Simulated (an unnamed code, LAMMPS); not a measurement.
# Ga2O3 with crystalline order left by the classical run (65 atoms): a short ab initio trajectory

Aim: follow Ga2O3 with crystalline order left by the classical run (65 atoms) for a short time with forces from DFT, then look at structure and electrons in the last frame.

Program: the unnamed code. Level of theory: Kohn-Sham DFT, PBE, PAW (set soft_2), plane waves. Results are calculated unless marked as measured.

Most raw output is cut from this account.

**1. The structure**

The cell holds 65 atoms: 26 Ga and 39 O. Cell: a = 8.720 Å, b = 8.720 Å, c = 8.720 Å, α = 90.0°, β = 90.0°, γ = 90.0°. 65 atoms (26 Fe, 39 O) placed at random at 4.44 g/cm³, melted at 5000 K for 10 ps at fixed volume with the Morse and Coulomb pair potential with partial charges (Pedone, Malavasi, Menziani, Cormack and Segre, J. Phys. Chem. B 110, 11780 (2006)). Quenched from 5000 K to 300 K at 100 K/ps and fixed volume, held 10 ps at zero pressure, then minimised at fixed cell. Then Fe was replaced by Ga and the cell scaled by 1.003 (the potential has no terms for the new elements, so the cell is a start for a DFT relaxation).

What the set-up can't give: The quench rate of 100 K/ps is many orders above laboratory rates, so the cell is likely richer in defects and strain than a real sample. The starting topology of bonds comes from the classical model. Sampling is at Γ alone, for a cell whose shortest periodic width is 9 Å.

**2. How the cell was made**

A classical potential supplies the starting structure, since it reaches far longer times than DFT.

This step: classical MD, Morse and Coulomb pair potential with partial charges (Pedone, Malavasi, Menziani, Cormack and Segre, J. Phys. Chem. B 110, 11780 (2006)) (LAMMPS 22 Jul 2025 - Update 4).

in.lmp

```
# melt-quench of Fe26O39
units metal
atom_style charge
boundary p p p
region box block 0 9.1937 0 9.1937 0 9.1937
create_box 2 box
mass 1 55.8450   # Fe
mass 2 15.9990   # O
create_atoms 1 random 26 598947 NULL overlap 1.5 maxtry 2000
create_atoms 2 random 39 598954 NULL overlap 1.5 maxtry 2000
pair_style hybrid/overlay pedone 5.5 coul/long 8.0
pair_coeff * * coul/long
pair_coeff 1 2 pedone 0.418981 1.620376 2.382183 2   # Fe-O
pair_coeff 2 2 pedone 0.042395 1.379316 3.618701 22   # O-O
set type 1 charge 1.8
set type 2 charge -1.2
kspace_style pppm 1.0e-4
neigh_modify delay 0 every 1 check yes
thermo_style custom step time temp pe press density
thermo_modify norm yes
timestep 0.002
thermo 100
min_style cg
minimize 1e-4 1e-4 200 2000
reset_timestep 0
velocity all create 5000 598948 mom yes dist gaussian
fix lim all nve/limit 0.05
fix lan all langevin 5000 5000 0.2 598949 zero yes
thermo 500
run 1000 post no
unfix lim
unfix lan
thermo 833
fix md all nvt temp 5000 5000 0.2
run 5000 post no
unfix md
thermo 2350
fix md all nvt temp 5000 300 0.2
run 23500 post no
unfix md
thermo 1666
fix md all npt temp 300 300 0.2 iso 0 0 2
run 5000 post no
unfix md
thermo 100
min_style cg
minimize 0 1e-3 2000 20000
write_dump all custom glass.dump id type xs ys zs modify sort id
```

On the command line:

```
lmp -in in.lmp -log none -nocite
```

**3. Single point at the start**

The forces at the start show how far the geometry lies from a minimum of this functional.

input.yaml

```yaml
crystal:
  lattice:
    - [8.72035, 0.0, 0.0]
    - [0.0, 8.72035, 0.0]
    - [0.0, 0.0, 8.72035]
  atoms:
    - { symbol: Ga, position: [0.86176, 0.99023, 0.86217] }
    - { symbol: Ga, position: [0.36544, 0.13055, 0.52114] }
    - { symbol: Ga, position: [0.86279, 0.62663, 0.00139] }
    - { symbol: Ga, position: [0.59289, 0.45471, 0.11355] }
    - { symbol: Ga, position: [0.8143, 0.67491, 0.66318] }
    - { symbol: Ga, position: [0.76782, 0.00886, 0.46916] }
    - { symbol: Ga, position: [0.08774, 0.93645, 0.60233] }
    - { symbol: Ga, position: [0.16816, 0.80656, 0.91854] }
[... 53 atom lines left out ...]
    - { symbol: O, position: [0.53526, 0.24453, 0.16955] }
    - { symbol: O, position: [0.66302, 0.3185, 0.63436] }
    - { symbol: O, position: [0.44612, 0.95629, 0.06374] }
    - { symbol: O, position: [0.99778, 0.94792, 0.39875] }
kpoints:
  mp_grid: { grid: [1, 1, 1] }
hamiltonian:
  xc: pbe
scf:
  occupations: { method: fermi_dirac, width: 0.078 }
output:
  forces: true
  stress: true
```

On the command line:

```
dft run input.yaml --threads 4 --pin off --max-ram 8192MiB --backend cpu --events-out ev --progress --plain --runs-dir out
```

Run time: 5.5 s. Hardware: 4 threads of Arm Neoverse V2, shared host; peak memory 0.95 GiB.

Read from the output:

* free energy: -120499.5163 eV
* free energy per atom: -1853.8387 eV/atom
* SCF cycles: 9
* pressure: 5.931 GPa
* r.m.s. force component: 0.3547 eV/Å
* longest force: 1.255 eV/Å
* Fermi energy: 10.19 eV

The r.m.s. force component of 0.35 eV/Å and the pressure of 5.9 GPa set the starting point.

Neighbours are counted within 2.48 Å (O-Ga).

Length of the force by element and coordination:

```tsv
element	coordination	atoms	mean length of the force (eV/Å)	spread	least	most
Ga	all	26	0.611	0.264	0.177	1.26
Ga	4	3	0.890	0.267	0.627	1.26
Ga	5	5	0.719	0.158	0.466	0.903
Ga	6	18	0.534	0.245	0.177	1.08
O	all	39	0.540	0.204	0.092	0.987
O	3	14	0.589	0.196	0.314	0.976
O	4	22	0.519	0.215	0.092	0.987
O	5	3	0.476	0.0018	0.473	0.477
```

**4. Dynamics at 900 K**

A Langevin thermostat couples each atom to a heat bath, at the price of damped dynamics. The time step is 1.0 fs.

input.yaml, as its differences from that of step 3:

```diff
@@ -16 +16,8 @@
   stress: true
+md:
+  timestep: 1.0
+  n_steps: 474
+  ensemble: nvt_langevin
+  temperature: 900
+  initial_velocities: maxwell_boltzmann
+  seed: 5532
```

The job ended after 34 min (4 threads; peak memory 1 GiB).

The program notes that the SCF threshold is loose for the stress and it switched symmetry off.

Rows from the run:

```tsv
time (fs)	T (K)	potential (meV/atom)
0.0	886	0.0
32.0	481	68.5
63.0	709	61.5
95.0	724	78.8
126.0	935	58.9
158.0	797	91.1
190.0	794	104.9
221.0	856	81.1
253.0	957	88.4
284.0	900	96.2
316.0	871	104.9
348.0	995	102.5
379.0	989	116.1
411.0	880	129.9
442.0	1077	98.6
474.0	1055	92.0
```

Mean square displacement from the first frame to the last: Ga 0.057 Å², O 0.062 Å².

Table of mean square displacement by time lag:

```tsv
time lag (fs)	Ga (Å²)	O (Å²)
1.0	3.0e-5	1.3e-4
10.0	0.00285	0.0118
20.0	0.0103	0.0368
30.0	0.0202	0.0586
40.0	0.0308	0.0711
50.0	0.0408	0.0779
60.0	0.0494	0.0830
69.0	0.0556	0.0866
79.0	0.0607	0.0889
89.0	0.0644	0.0899
99.0	0.0668	0.0909
109.0	0.0686	0.0924
119.0	0.0701	0.0940
128.0	0.0712	0.0953
138.0	0.0722	0.0965
148.0	0.0729	0.0969
158.0	0.0733	0.0966
168.0	0.0735	0.0957
178.0	0.0736	0.0947
187.0	0.0736	0.0948
197.0	0.0735	0.0962
207.0	0.0733	0.0981
217.0	0.0730	0.0992
227.0	0.0730	0.0994
237.0	0.0731	0.0989
```

Over the second half of 474 fs the temperature averages 956 K with swings of 101 K r.m.s. From first frame to last O has the largest mean square displacement, 0.062 Å² at the end; the farthest move is 0.47 Å. The count of bonds goes from 145 in the first frame to 143 in the last, by one set of cutoffs: 4 pairs passed out of them and 2 came within. The run spans 0.47 ps, too short for its means to be equilibrium values.

**5. Local order late in the run**

The g(r) is a mean over the second half; what follows it is taken at the last frame.

Bonds before and after, by the cutoffs listed below:

```tsv
pair	bonds before	bonds after	mean before (Å)	mean after (Å)	spread before (Å)	spread after (Å)
O-Ga	145	143	2.001	1.993	0.124	0.146
```

Density 6.10 g/cm³, 10.20 Å³ an atom.

Mean of 14 frames. Pair distribution functions g(r), in bins of 0.1 Å:

```tsv
r (Å)	total	O-O	O-Ga	Ga-Ga
1.55	0.00	0.00	0.00	0.00
1.65	0.06	0.00	0.12	0.00
1.75	0.83	0.00	1.74	0.00
1.85	2.53	0.00	5.27	0.00
1.95	2.56	0.00	5.34	0.00
2.05	1.56	0.00	3.25	0.00
2.15	0.72	0.00	1.49	0.00
2.25	0.47	0.04	0.94	0.00
2.35	0.33	0.21	0.53	0.00
2.45	0.43	0.82	0.29	0.00
2.55	0.78	1.85	0.24	0.00
2.65	1.05	2.61	0.19	0.11
2.75	1.32	3.11	0.14	0.83
2.85	1.50	2.92	0.29	1.91
2.95	1.42	2.45	0.27	2.54
3.05	1.28	1.81	0.39	2.77
3.15	1.16	1.34	0.46	2.85
3.25	1.01	0.88	0.68	2.33
3.35	0.99	0.67	0.90	2.00
3.45	1.01	0.51	1.14	1.76
3.55	0.94	0.39	1.24	1.27
3.65	0.92	0.45	1.22	1.10
3.75	0.87	0.49	1.15	0.89
3.85	0.73	0.62	0.85	0.58
3.95	0.74	0.69	0.86	0.48
4.05	0.75	0.65	0.88	0.56
4.15	0.77	0.56	1.06	0.36
4.25	0.92	0.54	1.39	0.38
4.35	1.07	0.57	1.65	0.44
```

Bonds by pair of elements; cutoffs follow the first minimum of g(r), held within bounds set by covalent radii, and pairs that aren't listed don't count as bonded:

```tsv
pair A-B	cutoff (Å)	bonds	mean length (Å)	spread (Å)	shortest (Å)	B about A	A about B
O-Ga	2.5	143	1.99	0.146	1.74	3.67	5.5
```

How many atoms have how many bonded neighbours:

```tsv
element	mean	3	4	5	6	7
Ga	5.5	0	5	4	16	1
O	3.67	15	22	2	0	0
```

Bond angles, per cent of each kind in bins of 5°:

```tsv
angle (°)	O-Ga-O	Ga-O-Ga
60–65	0.3	0.0
65–70	0.3	0.0
70–75	3.6	0.0
75–80	10.0	0.0
80–85	13.3	1.5
85–90	13.0	9.1
90–95	11.8	18.8
95–100	10.3	15.7
100–105	6.0	7.6
105–110	4.5	11.7
110–115	2.4	5.1
115–120	1.8	6.6
120–125	1.8	5.6
125–130	1.8	3.5
130–135	0.9	2.5
135–140	0.6	0.5
140–145	0.9	0.5
145–150	0.6	1.5
150–155	1.5	3.0
155–160	2.7	3.5
160–165	4.8	0.5
165–170	3.3	0.5
170–175	3.3	1.0
175–180	0.3	1.0
```

Bond angles (no mean is given where the spread exceeds 20°):

```tsv
angle	count	mean (°)	spread (°)
O-Ga-O	331	-	-
Ga-O-Ga	197	-	-
```

Oxygen atoms by the number of network formers (Si, P, Ge, B, Al, As, Ga) bound to them:

```tsv
network formers bound to O	O atoms	per cent
0	0	0
1	0	0
2	0	0
3	15	38.5
4	22	56.4
5	2	5.1
```

Network units: each former by its oxygen neighbours and how many of them bridge to another former:

```tsv
former	O neighbours	bridging O	atoms
Ga	4	4	5
Ga	5	5	4
Ga	6	6	16
Ga	7	7	1
```

Bond length by coordination (bonds to H left out):

```tsv
element	coordination	atoms	mean bond length (Å)
Ga	4	5	1.88
Ga	5	4	1.96
Ga	6	16	2.02
Ga	7	1	2.08
O	3	15	1.90
O	4	22	2.02
O	5	2	2.13
```

First main peaks of g(r), for some of the pairs, lie near 2.8 Å (O-O) and 1.9 Å (O-Ga). Counting bonds as in the table, 62 % of Ga atoms have 6 and 56 % of O atoms have 4 bonded neighbours. 0 % of the oxygens bridge two formers (Ga) and 0 % are non-bridging; 38 % join three; 56 % join four; 5 % join five. The commonest Ga unit has 6 oxygens, 6 of them shared with other formers (16 of 26 atoms). Bonds at O atoms with 3 neighbours average 1.90 Å, against 2.02 Å at those with 4.

**6. Single point at the last frame**

The last frame is solved once more, with the analyses that the dynamics left out.

input.yaml

```yaml
crystal:
  lattice:
    - [8.72035, 0.0, 0.0]
    - [0.0, 8.72035, 0.0]
    - [0.0, 0.0, 8.72035]
  atoms:
    - { symbol: Ga, position: [0.79797, 0.97069, 0.82398] }
    - { symbol: Ga, position: [0.35366, 0.11218, 0.52949] }
    - { symbol: Ga, position: [0.83845, 0.60214, 0.99374] }
    - { symbol: Ga, position: [0.57831, 0.44943, 0.09491] }
    - { symbol: Ga, position: [0.79632, 0.66996, 0.62797] }
    - { symbol: Ga, position: [0.75088, 0.01009, 0.4756] }
    - { symbol: Ga, position: [0.08034, 0.94959, 0.5911] }
    - { symbol: Ga, position: [0.16279, 0.83989, 0.93353] }
[... 53 atom lines left out ...]
    - { symbol: O, position: [0.50181, 0.21263, 0.13594] }
    - { symbol: O, position: [0.65049, 0.32391, 0.6151] }
    - { symbol: O, position: [0.4543, 0.94683, 0.05938] }
    - { symbol: O, position: [0.98164, 0.95353, 0.39903] }
kpoints:
  mp_grid: { grid: [1, 1, 1] }
hamiltonian:
  xc: pbe
scf:
  occupations: { method: fixed }
output:
  forces: true
  stress: true
  populations: true
  dos:
    method: { smearing: { sigma: 0.15 } }
    de: 0.1
    projected: { site_lists: { Ga: [Ga], O: [O] } }
  eigenvalues: true
  write_density: true
  write_potential: true
  volumetric_format: npy
```

The job ended after 8.7 s (4 threads; peak memory 0.96 GiB; 32 s of CPU time).

The run gave:

```yaml
free_energy: -120493.5335 eV
free_energy_per_atom: -1853.7467 eV/atom
scf_cycles: 9
pressure: 11.88 GPa
r_m_s_force_component: 1.215 eV/Å
longest_force: 4.302 eV/Å
fermi_energy: 9.543 eV
spacing_of_highest_filled_and_lowest_empty_level: 1.159 eV
spilling_of_the_projection: 0.003266
```

Neighbours are counted within 2.50 Å (O-Ga), the cutoffs taken from the dynamics.

Length of the force by element and coordination:

```tsv
element	coordination	atoms	mean length of the force (eV/Å)	spread	least	most
Ga	all	26	1.97	0.739	0.978	3.54
Ga	4	5	2.26	0.748	0.978	3.30
Ga	5	4	2.66	0.708	1.93	3.50
Ga	6	16	1.72	0.611	0.981	3.54
Ga	7	1	1.65	0	1.65	1.65
O	all	39	1.84	1.03	0.506	4.30
O	3	15	2.06	1.14	0.688	4.30
O	4	22	1.75	0.942	0.506	4.14
O	5	2	1.07	0.400	0.675	1.47
```

Löwdin charges by element and coordination (they lack the spilled electrons, 0.029 e an atom on average):

```tsv
element	coordination	atoms	mean charge (e)	spread	least	most
Ga	all	26	1.03	0.0204	1.00	1.09
Ga	4	5	1.06	0.0227	1.02	1.09
Ga	5	4	1.04	0.0174	1.02	1.06
Ga	6	16	1.02	0.0101	1.00	1.04
Ga	7	1	1.04	0	1.04	1.04
O	all	39	-0.642	0.0189	-0.700	-0.611
O	3	15	-0.651	0.0163	-0.676	-0.624
O	4	22	-0.636	0.0181	-0.700	-0.611
O	5	2	-0.647	0.0182	-0.665	-0.629
```

Density of states as counts of states in windows of 1 eV (from the Fermi level), total and the larger projections:

```tsv
from (eV)	to (eV)	total	O p	Ga p	Ga s	Ga d
-14	-13	158.9	2.6	0.9	0.3	153.0
-13	-12	27.7	0.4	0.4	0.1	24.0
-12	-9	0.0	0.0	0.0	0.0	0.0
-9	-8	2.4	1.4	0.1	0.7	0.1
-8	-7	18.2	11.1	1.0	5.0	0.5
-7	-6	24.6	15.8	2.5	4.7	0.6
-6	-5	22.7	16.0	3.6	1.7	0.4
-5	-4	30.0	22.8	4.4	1.0	0.6
-4	-3	34.0	28.3	3.6	0.5	0.7
-3	-2	43.0	38.3	2.5	0.3	0.9
-2	-1	45.8	42.8	1.2	0.2	0.8
-1	0	12.6	11.9	0.2	0.1	0.2
0	1	1.0	0.7	0.0	0.2	0.0
1	2	1.7	0.1	0.0	1.0	0.0
2	3	0.0	0.0	0.0	0.0	0.0
3	4	4.7	1.5	0.7	1.9	0.0
4	5	15.7	4.5	2.5	6.6	0.0
```

With fixed occupations the program's Fermi level is the highest filled level; weight inside the gap is the broadening of levels at its edges.

Between -21 and -14 eV lie 151 more states.

The levels nearest the highest filled one (over half full), pooled over k-points and spins:

```tsv
level less the highest filled one (eV)	occupation
-0.883	2
-0.809	2
-0.784	2
-0.495	2
-0.303	2
0	2
1.16	0
3.73	0
3.96	0
4.03	0
4.22	0
4.24	0
```

Electrostatic potential energy in the ac plane at fractional y = 0.116, with atoms of Ga and O within 0.2 Å of it. With pseudopotentials it is smooth inside the atoms' cores, unlike the true potential.

Ten even steps from '_' (-23 eV) to '@' (15 eV), each cell a mean:
```
@@@@@@@@@@@@@@##==::::::==%%##--..==%%@@@@@@@@@@
@@@@@@@@@@@@%%**--::--::--##++______##@@@@@@@@@@
@@@@@@@@@@@@%%##--::::::==##++______##%%%%@@@@@@
@@@@%%%%%%%%%%%%**------**%%%%==--++%%%%%%@@@@@@
@@@@%%####%%%%%%%%######%%@@@@@@%%%%%%%%%%@@@@@@
@@%%##****%%%%@@@@%%%%@@@@@@@@@@@@@@%%%%@@@@@@@@
@@%%######%%%%@@@@%%@@@@@@@@@@@@@@@@@@@@@@@@@@@@
@@@@%%%%%%%%%%%%%%%%@@@@@@@@@@@@@@@@@@@@%%**##@@
@@@@%%%%%%%%%%**++**##@@@@@@@@@@@@@@@@@@**::==@@
@@@@%%##%%%%**------==%%@@@@@@@@@@@@@@@@##==**@@
@@@@**--**%%==::------**@@@@@@@@%%%%##%%%%%%@@@@
@@%%##++##%%==::------**%%@@@@@@%%****##%%@@@@@@
##%%%%%%@@%%**--::--==%%@@@@@@@@%%**++**%%%%%%%%
==++##%%@@@@%%**++++##@@@@@@@@@@%%##**##%%%%##++
::::==##@@%%%%%%%%%%@@@@@@@@@@@@@@%%%%%%%%%%**--
::::--####--::++@@@@@@@@@@@@@@@@@@@@%%%%%%%%++::
::::==##++____..%%@@@@@@@@@@@@@@@@@@@@@@@@%%**--
==++##%%++____::%%@@@@@@@@@@@@%%%%##%%%%@@%%##**
##%%%%@@@@++==##@@@@@@@@@@@@%%##==--==##%%%%####
**%%@@@@@@@@@@@@@@@@@@@@@@@@%%==::::::==##==....
--@@@@@@@@@@@@@@@@@@@@@@@@@@##--::--::--**..____
++@@@@@@@@@@@@@@@@@@@@@@@@@@##==::::::==##::____
%%@@@@@@@@@@@@@@%%%%##%%%%@@%%**==--==**%%##====
@@@@@@@@@@@@@@%%**====++##%%%%%%######%%@@@@@@@@
```
Columns run along a (8.7 Å; values clipped at the 3rd and 97th percentile), rows up along c (8.7 Å). Atoms in or near the plane, at fractional coordinates: Ga at (0.35, 0.53), Ga at (0.42, 0.92), Ga at (0.72, 0.13), O at (0.25, 0.29), O at (0.67, 0.91), O at (0.94, 0.12).

Valence density in the ac plane at fractional y = 0.116, with atoms of Ga and O within 0.2 Å of it. It is the smooth field of the valence electrons, not physical close to the nuclei.

Values in e/Å³, 13 rows by 16 columns, each cell a mean:
```
 0  0  0  0  0  1 13 11  1  1  4  3  0  0  0  0
 0  0  0  0  0  1  9  7  0  1  4  3  1  0  0  0
 0  0  0  0  0  0  0  0  0  0  0  0  0  0  0  0
 0  0  0  0  0  0  1  0  0  0  0  0  0  0  0  0
 0  0  0  0  0  0  0  0  0  0  0  0  0  1  2  1
 0  1  1  1  1 14  8  0  0  0  0  0  0  1  1  0
 0  1  1  0  1 12  7  1  1  0  0  0  0  0  0  0
 1  1  0  0  0  0  0  0  0  0  0  0  0  0  0  0
 5  1  1  2  3  1  0  0  0  0  0  0  0  0  0  1
 1  0  1  3  4  1  0  0  0  0  0  0  0  0  0  0
 1  0  0  0  1  0  0  0  0  0  1  8  2  0  2  3
 1  0  0  0  0  0  0  0  0  0  2 15  4  1  4  5
 0  0  0  0  0  0  0  0  0  0  1  1  0  0  1  1
```
Columns run along a (8.7 Å), rows up along c (8.7 Å). Atoms in or near the plane, at fractional coordinates: Ga at (0.35, 0.53), Ga at (0.42, 0.92), Ga at (0.72, 0.13), O at (0.25, 0.29), O at (0.67, 0.91), O at (0.94, 0.12).

Mean Löwdin charges: Ga +1.03, O -0.64 e (they miss 0.33 % of the electrons, so they add up to more than the cell's charge). The largest share in the top eV of filled states is O p (96 % of the projected weight), and in the lowest eV of empty states Ga s (58 % of the projected weight).

A closer look about Ga5, which has 5 bonded neighbours where the commonest count for Ga is 6: 11 atoms, nearest first, numbered in the order of the input, with positions taken from that point.

```tsv
atom	x	y	z	distance (Å)	bonds	Löwdin charge (e)	Fx	Fy	Fz (eV/Å)
Ga5	0.00	0.00	0.00	0.00	5	1.02	1.27	0.98	1.07
O57	-0.78	1.11	-1.22	1.82	4	-0.63	0.49	-1.79	0.02
O28	-0.23	-1.23	1.39	1.87	3	-0.64	0.99	2.58	1.15
O37	1.83	0.77	0.28	2.00	3	-0.66	-0.05	-2.00	0.08
O48	1.01	-1.39	-1.11	2.05	3	-0.67	0.23	0.68	0.41
O51	-1.06	1.23	1.28	2.07	4	-0.65	0.14	-0.75	-0.47
Ga14	2.69	-0.83	-0.38	2.84	4	1.09	-0.24	0.78	0.54
Ga24	-0.41	-2.40	-1.54	2.88	4	1.06	-1.19	1.19	-1.78
Ga15	-2.70	1.35	-0.27	3.03	7	1.04	-0.17	1.63	-0.20
O31	-3.06	-0.49	-0.21	3.10	3	-0.65	0.36	-0.56	-0.17
Ga1	0.01	2.62	1.71	3.13	4	1.02	2.31	-0.25	-0.66
```

The column of bonds counts only the pairs O-Ga within 2.50 Å; other neighbours, such as metal atoms beside each other in a compound, aren't counted, and periodic images can show an atom twice.

**7. Summary of results**

```json
{
 "mean temperature, second half": "956.2 K",
 "temperature swing, second half": "101 K",
 "mean pressure, second half": "14.35 GPa",
 "free energy per atom": "-1853.7467 eV/atom",
 "pressure": "11.88 GPa",
 "r.m.s. force component": "1.215 eV/Å",
 "gap (highest filled to lowest empty level)": "1.159 eV",
 "wall time of the 3 DFT runs": "34 min"
}
```

**Reading.** Over the second half of 474 fs the temperature averages 956 K with swings of 101 K r.m.s. The count of bonds goes from 145 in the first frame to 143 in the last, by one set of cutoffs: 4 pairs passed out of them and 2 came within. The run spans 0.47 ps, too short for its means to be equilibrium values. Counting bonds as in the table, 62 % of Ga atoms have 6 and 56 % of O atoms have 4 bonded neighbours. 0 % of the oxygens bridge two formers (Ga) and 0 % are non-bridging; 38 % join three; 56 % join four; 5 % join five. Between filled and empty levels lie 1.16 eV (at Γ alone); a semilocal functional tends to put such gaps too low. In a disordered cell it changes from sample to sample, and tail or defect levels can set it.

What to keep in mind: The starting topology of bonds comes from the classical model; in DFT 4 of its 145 bonded pairs passed out of the cutoffs and 2 came within them. The stress is far from hydrostatic: its diagonal is 11.5, 13.9, 10.2 GPa, compression counted positive. The pressure of 12 GPa is that of one thermal frame at a volume set beforehand, without the kinetic term.

[Logs are printed without paths, hosts, clocks, repeated set-up lines and the standing remarks that a program may print on its own settings, such as how far it seeks lower states.]

[Hosts, paths, dates, database ids (printed as entryN), source tags and the programs' standing remarks are cut or masked in the printed files.]
